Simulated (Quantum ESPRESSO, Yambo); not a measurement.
Four G0W0 runs on BP (F-43m).

```
B P
1.0
     0.00000    2.26900    2.26900
     2.26900    0.00000    2.26900
     2.26900    2.26900    0.00000
B P
1 1
Direct
  0.00000 0.00000 0.00000
  0.25000 0.25000 0.25000
```

The cell and positions come from the Crystallography Open Database and are kept as given unless a step says otherwise.

Program: Yambo 5.3.0; PBE start, 4×4×4 mesh, Godby-Needs plasmon pole.

| bands | screening cutoff (eV) | gap on the mesh (eV) |
| --- | --- | --- |
| 73 | 210.9 | 2.025 |
| 279 | 210.9 | 2.071 |
| 73 | 353.7 | 2.030 |

**Question.** If the two steps added up, what gap would 279 bands at 353.7 eV give? Do they add up?

From the first row, the second adds +0.046 eV and the third +0.005 eV, so the sum predicts 2.025 +0.046 +0.005 = 2.076 eV. The run gave 2.086 eV, +0.010 eV from that. The steps nearly add up here.

Limits: not at the basis limit; coarse k mesh.

Wall times in the study that this comes from, which may hold more runs than are used here (PBE, BP, 2 atoms, cutoff 68 Ry), all on 4 MPI ranks of Arm Neoverse V1, shared host:

| program | run | k-mesh | bands | wall time |
| --- | --- | --- | --- | --- |
| Quantum ESPRESSO's pw.x | SCF | 8×8×8 | – | 2.1 s |
| Quantum ESPRESSO's pw.x | states at fixed density | 4×4×4 | 279 | 12 s |

Each time is that of one step. Some steps read the files of earlier runs, which need not all be listed here.

[Paths, hosts, dates, memory and timing lines, banners, echoed tables and standing remarks are left out of the program output.]

[Logs are printed without paths, hosts, clocks, repeated set-up lines and the standing remarks that a program may print on its own settings, such as how far it seeks lower states.]

[Runs of the session that timed out or met a known fault of the program may be left out.]

[Hosts, paths, dates, database ids (printed as entryN), source tags and the programs' standing remarks are cut or masked in the printed files.]

[This study's Quantum ESPRESSO runs used version 7.5.]
